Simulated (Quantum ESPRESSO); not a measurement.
**KClO2: valence-band photoemission**

Wanted: projected DOS of KClO2, weighted into photoemission and X-ray emission spectra, at several levels of theory.

Method: DFT, PBEsol, plane waves, ultrasoft GBRV pseudopotentials, scalar-relativistic, in the first sound run; inputs show where later runs differ, in Quantum ESPRESSO 7.5.

**1. The starting structure**

The structure is orthorhombic, space group Cmcm (No. 63). The conventional cell has a = 6.145 Å, b = 6.380 Å, c = 7.375 Å, α = 90.00°, β = 90.00°, γ = 90.00°. Nearest to K lie 8 O at 2.81 to 3.05 Å. Nearest to Cl lie 2 O at 1.57 Å. Nearest to O lie 2 Cl at 1.57 to 2.90 Å and 4 K at 2.81 to 3.05 Å. Farther neighbours and most contacts between anions are not listed.

**2. The base run: self-consistent run**

First the self-consistent run; potential, DOS and bands follow from it in later steps.

scf.in reads:

```
&control
  calculation = 'scf'
  prefix = 'pes'
  outdir = './tmp'
  pseudo_dir = './pp'
  tprnfor = .true.
  tstress = .true.
/
&system
  ibrav = 0
  nat = 8
  ntyp = 3
  ecutwfc = 40.0
  ecutrho = 200.0
  occupations = 'smearing'
  nbnd = 48
  smearing = 'fd'
  degauss = 0.00147
/
&electrons
  conv_thr = 4.8e-08
  mixing_beta = 0.5
  electron_maxstep = 120
/
ATOMIC_SPECIES
K 39.0983 k_pbesol_v1.4.uspp.F.UPF
Cl 35.4500 cl_pbesol_v1.4.uspp.F.UPF
O 15.9990 o_pbesol_v1.2.uspp.F.UPF
CELL_PARAMETERS angstrom
 3.072300000 -3.189900000 0.000000000
 3.072300000 3.189900000 0.000000000
 0.000000000 0.000000000 7.375500000
ATOMIC_POSITIONS crystal
K 0.000000000 0.000000000 0.500000000
K 0.000000000 0.000000000 0.000000000
Cl 0.468610000 0.531390000 0.750000000
Cl 0.531390000 0.468610000 0.250000000
O 0.881600000 0.531000000 0.250000000
O 0.118400000 0.469000000 0.750000000
O 0.531000000 0.881600000 0.750000000
O 0.469000000 0.118400000 0.250000000
K_POINTS automatic
6 6 4 0 0 0
```

Command:

```bash
$ OMP_NUM_THREADS=1 mpirun -n 4 pw.x -nk 4 -in scf.in > scf.out
```

The program printed:

```text
Program PWSCF v.7.5 starts

     This program is part of the open-source Quantum ESPRESSO suite
     for quantum simulation of materials; please cite
         "P. Giannozzi et al., J. Phys.:Condens. Matter 21 395502 (2009);
         "P. Giannozzi et al., J. Phys.:Condens. Matter 29 465901 (2017);
         "P. Giannozzi et al., J. Chem. Phys. 152 154105 (2020);
          URL
     in publications or presentations arising from this work. More details at

     Parallel version (MPI & OpenMP), running on       4 processor cores
     Number of MPI processes:                 4
     Threads/MPI process:                     1

     MPI processes distributed on     1 nodes
     51454 MiB available memory on the printing compute node when the environment starts

     Current dimensions of program PWSCF are:
     Max number of different atomic species (ntypx) = 10
     Max number of k-points (npk) =  40000
     Max angular momentum in pseudopotentials (lmaxx) =  4
     Message from routine setup:
     using ibrav=0 with symmetry is DISCOURAGED, use correct ibrav instead

     K-points division:     npool     =       4
     Subspace diagonalization in iterative solution of the eigenvalue problem:
     a serial algorithm will be used

     G-vector sticks info
     --------------------
     sticks:   dense  smooth     PW     G-vecs:    dense   smooth      PW
     Sum        1109     887    269                46547    33331    5431

     Using Slab Decomposition

     bravais-lattice index     =            0
     lattice parameter (alat)  =       8.3693  a.u.
     unit-cell volume          =     975.5707 (a.u.)^3
     number of atoms/cell      =            8
     number of atomic types    =            3
     number of electrons       =        56.00
     number of Kohn-Sham states=           48
     kinetic-energy cutoff     =      40.0000  Ry
     charge density cutoff     =     200.0000  Ry
     scf convergence threshold =      4.8E-08
     mixing beta               =       0.5000
     number of iterations used =            8  plain     mixing
     Exchange-correlation= SLA  PW   PSX  PSC
                           (   1   4  10   8   0   0   0)

     celldm(1)=   8.369266  celldm(2)=   0.000000  celldm(3)=   0.000000
     celldm(4)=   0.000000  celldm(5)=   0.000000  celldm(6)=   0.000000

     crystal axes: (cart. coord. in units of alat)
               a(1) = (   0.693705  -0.720259   0.000000 )
               a(2) = (   0.693705   0.720259   0.000000 )
               a(3) = (   0.000000   0.000000   1.665340 )

     reciprocal axes: (cart. coord. in units 2 pi/alat)
               b(1) = (  0.720767 -0.694195  0.000000 )
               b(2) = (  0.720767  0.694195 -0.000000 )
               b(3) = ( -0.000000  0.000000  0.600478 )

     PseudoPot. # 1 for K  read from file:
     ./pp/k_pbesol_v1.4.uspp.F.UPF
     Pseudo is Ultrasoft + core correction, Zval =  9.0
     Generated by new atomic code, or converted to UPF format
     Using radial grid of  841 points,  6 beta functions with:
                l(1) =   0
                l(2) =   0
                l(3) =   1
                l(4) =   1
                l(5) =   2
                l(6) =   2
     Q(r) pseudized with  6 coefficients,  rinner =    1.500   1.500   1.500
                                                       1.500   1.500

     PseudoPot. # 2 for Cl read from file:
     ./pp/cl_pbesol_v1.4.uspp.F.UPF
     Pseudo is Ultrasoft + core correction, Zval =  7.0
     Generated by new atomic code, or converted to UPF format
     Using radial grid of  909 points,  6 beta functions with:
                l(1) =   0
                l(2) =   0
                l(3) =   1
                l(4) =   1
                l(5) =   2
                l(6) =   2
     Q(r) pseudized with  8 coefficients,  rinner =    1.300   1.300   1.300
                                                       1.300   1.300

     PseudoPot. # 3 for O  read from file:
     ./pp/o_pbesol_v1.2.uspp.F.UPF
     Pseudo is Ultrasoft + core correction, Zval =  6.0
     Generated by new atomic code, or converted to UPF format
     Using radial grid of  737 points,  5 beta functions with:
                l(1) =   0
                l(2) =   0
                l(3) =   1
                l(4) =   1
                l(5) =   2
     Q(r) pseudized with  8 coefficients,  rinner =    0.900   0.900   0.900
                                                       0.900   0.900

     atomic species   valence    mass     pseudopotential
     K                 9.00    39.09830     K ( 1.00)
     Cl                7.00    35.45000     Cl( 1.00)
     O                 6.00    15.99900     O ( 1.00)

      8 Sym. Ops., with inversion, found ( 4 have fractional translation)

   Cartesian axes

     site n.     atom                  positions (alat units)
         1        K      tau(   1) = (   0.0000000   0.0000000   0.8326701  )
         2        K      tau(   2) = (   0.0000000   0.0000000   0.0000000  )
         3        Cl     tau(   3) = (   0.6937055   0.0452178   1.2490051  )
         4        Cl     tau(   4) = (   0.6937055  -0.0452178   0.4163350  )
         5        O      tau(   5) = (   0.9799283  -0.2525227   0.4163350  )
         6        O      tau(   6) = (   0.4074826   0.2525227   1.2490051  )
         7        O      tau(   7) = (   0.9799283   0.2525227   1.2490051  )
         8        O      tau(   8) = (   0.4074826  -0.2525227   0.4163350  )

     number of k points=    39  Fermi-Dirac smearing, width (Ry)=  0.0015
                       cart. coord. in units 2pi/alat
        k(    1) = (   0.0000000   0.0000000   0.0000000), wk =   0.0138889
        k(    2) = (   0.0000000   0.0000000   0.1501195), wk =   0.0277778
        k(    3) = (   0.0000000   0.0000000  -0.3002390), wk =   0.0138889
        k(    4) = (   0.1201278   0.1156992   0.0000000), wk =   0.0555556
        k(    5) = (   0.1201278   0.1156992   0.1501195), wk =   0.1111111
        k(    6) = (   0.1201278   0.1156992  -0.3002390), wk =   0.0555556
        k(    7) = (   0.2402557   0.2313983   0.0000000), wk =   0.0555556
        k(    8) = (   0.2402557   0.2313983   0.1501195), wk =   0.1111111
        k(    9) = (   0.2402557   0.2313983  -0.3002390), wk =   0.0555556
        k(   10) = (  -0.3603835  -0.3470975   0.0000000), wk =   0.0277778
        k(   11) = (  -0.3603835  -0.3470975   0.1501195), wk =   0.0555556
        k(   12) = (  -0.3603835  -0.3470975  -0.3002390), wk =   0.0277778
        k(   13) = (   0.2402557   0.0000000   0.0000000), wk =   0.0277778
[...]
negative rho (up, down):  2.570E-02 0.000E+00

     total cpu time spent up to now is       37.1 secs

     total energy              =    -309.00077943 Ry
     estimated scf accuracy    <       0.00000058 Ry

     iteration #  8     ecut=    40.00 Ry     beta= 0.50
     Davidson diagonalization with overlap
     ethr =  1.03E-09,  avg # of iterations =  2.3

     negative rho (up, down):  2.570E-02 0.000E+00

     total cpu time spent up to now is       40.7 secs

     End of self-consistent calculation

          k = 0.0000 0.0000 0.0000 (  4171 PWs)   bands (ev):

   -24.5674 -24.5310 -18.6526 -18.6332 -15.0301 -15.0301  -8.7157  -8.2603
    -8.1431  -8.0997  -8.0738  -8.0613  -7.9835  -7.7327  -3.3217  -3.3080
    -3.2698  -3.1276  -2.7439  -1.8427   1.3421   1.5194   1.5321   1.5856
     1.8075   1.8376   4.2534   4.7452   7.8805   9.2288   9.4879   9.6387
     9.7645  10.2408  10.5611  11.7059  11.9839  12.2311  12.7459  13.0048
    13.0691  13.5680  13.6947  13.8302  13.8478  14.0492  14.1526  15.7094

          k = 0.0000 0.0000 0.1501 (  4176 PWs)   bands (ev):

   -24.5621 -24.5364 -18.6497 -18.6360 -15.0301 -15.0301  -8.6643  -8.3598
    -8.1333  -8.0943  -8.0836  -8.0670  -7.9166  -7.7554  -3.3038  -3.3029
    -3.2759  -3.1804  -2.5969  -1.9754   1.3755   1.5083   1.5647   1.6154
     1.7770   1.7944   4.3198   4.6658   8.0909   9.0578   9.5056   9.6127
     9.8399  10.3757  10.5412  11.6920  11.9030  12.3352  12.3844  12.9095
    13.0690  13.2973  13.7268  13.8734  13.8988  14.0659  14.3927  15.3293

          k = 0.0000 0.0000-0.3002 (  4188 PWs)   bands (ev):

   -24.5493 -24.5493 -18.6428 -18.6428 -15.0301 -15.0301  -8.5290  -8.5290
    -8.1087  -8.1087  -8.0810  -8.0810  -7.8210  -7.8210  -3.2898  -3.2898
    -3.2539  -3.2539  -2.2844  -2.2844   1.4465   1.4465   1.6572   1.6572
     1.7191   1.7191   4.4866   4.4866   8.5910   8.5910   9.5548   9.5548
[...]
k = 0.1201 0.1157 0.0000 (  4193 PWs)   bands (ev):

[...]
k = 0.1201 0.1157 0.1501 (  4178 PWs)   bands (ev):

[...]
k = 0.1201 0.1157-0.3002 (  4178 PWs)   bands (ev):

[...]
k = 0.2403 0.2314 0.0000 (  4164 PWs)   bands (ev):

[...]
k = 0.2403 0.2314 0.1501 (  4181 PWs)   bands (ev):

[...]
k = 0.2403 0.2314-0.3002 (  4168 PWs)   bands (ev):

[...]
k =-0.3604-0.3471 0.0000 (  4166 PWs)   bands (ev):

[...]
k =-0.3604-0.3471 0.1501 (  4170 PWs)   bands (ev):

[...]
k =-0.3604-0.3471-0.3002 (  4172 PWs)   bands (ev):

[...]
k = 0.2403 0.0000 0.0000 (  4166 PWs)   bands (ev):

[...]
k = 0.2403 0.0000 0.1501 (  4171 PWs)   bands (ev):

[...]
k = 0.2403 0.0000-0.3002 (  4162 PWs)   bands (ev):

[...]
k = 0.3604 0.1157 0.0000 (  4165 PWs)   bands (ev):

[...]
k = 0.3604 0.1157 0.1501 (  4167 PWs)   bands (ev):

[...]
k = 0.3604 0.1157-0.3002 (  4172 PWs)   bands (ev):

[...]
k =-0.2403-0.4628 0.0000 (  4157 PWs)   bands (ev):

[...]
k =-0.2403-0.4628 0.1501 (  4168 PWs)   bands (ev):

[...]
k =-0.2403-0.4628-0.3002 (  4160 PWs)   bands (ev):

[...]
k =-0.1201-0.3471 0.0000 (  4167 PWs)   bands (ev):

[...]
k =-0.1201-0.3471 0.1501 (  4170 PWs)   bands (ev):

[...]
k =-0.1201-0.3471-0.3002 (  4174 PWs)   bands (ev):

[...]
k = 0.0000-0.2314 0.0000 (  4186 PWs)   bands (ev):

[...]
k = 0.0000-0.2314 0.1501 (  4176 PWs)   bands (ev):

[...]
k = 0.0000-0.2314-0.3002 (  4176 PWs)   bands (ev):

[...]
k = 0.4805 0.0000 0.0000 (  4148 PWs)   bands (ev):

[...]
k = 0.4805 0.0000 0.1501 (  4168 PWs)   bands (ev):

[...]
k = 0.4805 0.0000-0.3002 (  4170 PWs)   bands (ev):

[...]
k =-0.1201-0.5785 0.0000 (  4143 PWs)   bands (ev):

[...]
k =-0.1201-0.5785 0.1501 (  4163 PWs)   bands (ev):

[...]
k =-0.1201-0.5785-0.3002 (  4160 PWs)   bands (ev):

[...]
k =-0.0000-0.4628 0.0000 (  4166 PWs)   bands (ev):

[...]
k =-0.0000-0.4628 0.1501 (  4161 PWs)   bands (ev):

[...]
k =-0.0000-0.4628-0.3002 (  4170 PWs)   bands (ev):

[...]
k =-0.7208 0.0000 0.0000 (  4148 PWs)   bands (ev):

[...]
k =-0.7208 0.0000 0.1501 (  4140 PWs)   bands (ev):

[...]
9.9528  11.6348  11.9411  12.8705  13.0600  13.0742  13.1151  13.3483
    13.5787  13.8429  14.0225  14.1327  14.1924  14.2948  14.3753  14.4993

          k =-0.7208 0.0000-0.3002 (  4148 PWs)   bands (ev):

   -24.5395 -24.5395 -18.5200 -18.5200 -15.1997 -15.1997  -9.1460  -9.1460
    -8.1755  -8.1755  -8.1168  -8.1168  -7.9935  -7.9935  -2.3715  -2.3715
    -2.2239  -2.2239  -2.0123  -2.0123   1.4514   1.4514   1.5132   1.5132
     2.1382   2.1382   3.8494   3.8494   7.0460   7.0460   7.1420   7.1420
    10.7742  10.7742  12.6774  12.6774  13.0346  13.0346  13.3845  13.3845
    13.4149  13.4149  13.8301  13.8301  14.1376  14.1376  14.4391  14.4391

     the Fermi energy is     6.3378 ev

!    total energy              =    -309.00077950 Ry
     estimated scf accuracy    <       0.00000003 Ry
     smearing contrib. (-TS)   =      -0.00000000 Ry
     internal energy E=F+TS    =    -309.00077950 Ry

     The total energy is F=E-TS. E is the sum of the following terms:
     one-electron contribution =    -118.28040252 Ry
     hartree contribution      =      83.28628837 Ry
     xc contribution           =     -65.43549442 Ry
     ewald contribution        =    -208.57117094 Ry

     convergence has been achieved in   8 iterations

     negative rho (up, down):  2.570E-02 0.000E+00

     Forces acting on atoms (cartesian axes, Ry/au):

     atom    1 type  1   force =     0.00000000    0.00000000    0.00000000
     atom    2 type  1   force =     0.00000000    0.00000000    0.00000000
     atom    3 type  2   force =     0.00000000   -0.01907114    0.00000000
     atom    4 type  2   force =    -0.00000000    0.01907114   -0.00000000
     atom    5 type  3   force =     0.01602840   -0.00903153    0.00000000
     atom    6 type  3   force =    -0.01602840    0.00903153   -0.00000000
     atom    7 type  3   force =     0.01602840    0.00903153   -0.00000000
     atom    8 type  3   force =    -0.01602840   -0.00903153    0.00000000

     Total force =     0.045622     Total SCF correction =     0.000475

     Computing stress (Cartesian axis) and pressure

     negative rho (up, down):  2.570E-02 0.000E+00
          total   stress  (Ry/bohr**3)                   (kbar)     P=        1.17
   0.00007296   0.00000000   0.00000000           10.73        0.00        0.00
   0.00000000   0.00000675   0.00000000            0.00        0.99        0.00
   0.00000000   0.00000000  -0.00005586            0.00        0.00       -8.22

     XML data file, charge density, pseudopotentials, collected wavefunctions

     Called by init_run:

     Called by electrons:

     Called by c_bands:

     Called by *egterg:

     Called by h_psi:
                                        0.00s GPU  (     479 calls)

     General routines

     Parallel routines

=------------------------------------------------------------------------------=
   JOB DONE.
=------------------------------------------------------------------------------=
```

It took 44 s on 4 MPI ranks of Arm Neoverse V1, shared host; 2.9 min of CPU time.

This step gave:

```
free energy       : -4204.1698 eV
Fermi energy      : 6.338 eV
pressure          : 0.1170 GPa
gap on the k-mesh : 2.192 eV
```

At this level the gap is 2.19 eV on the k-mesh of the self-consistent run, which can miss the band edges.

(Part 1 of 16 ends here.)

[Logs are printed without paths, hosts, clocks, repeated set-up lines and the standing remarks that a program may print on its own settings, such as how far it seeks lower states.]

[Hosts, paths, dates, database ids (printed as entryN), source tags and the programs' standing remarks are cut or masked in the printed files.]

[Maps of the electrostatic potential energy from the unnamed code leave out the sawtooth potential of an applied field or a dipole correction, so their vacuum need not be flat; work functions include it.]

[Peak lists hold at most the 14 tallest peaks of each spectrum; further lines can be left out.]
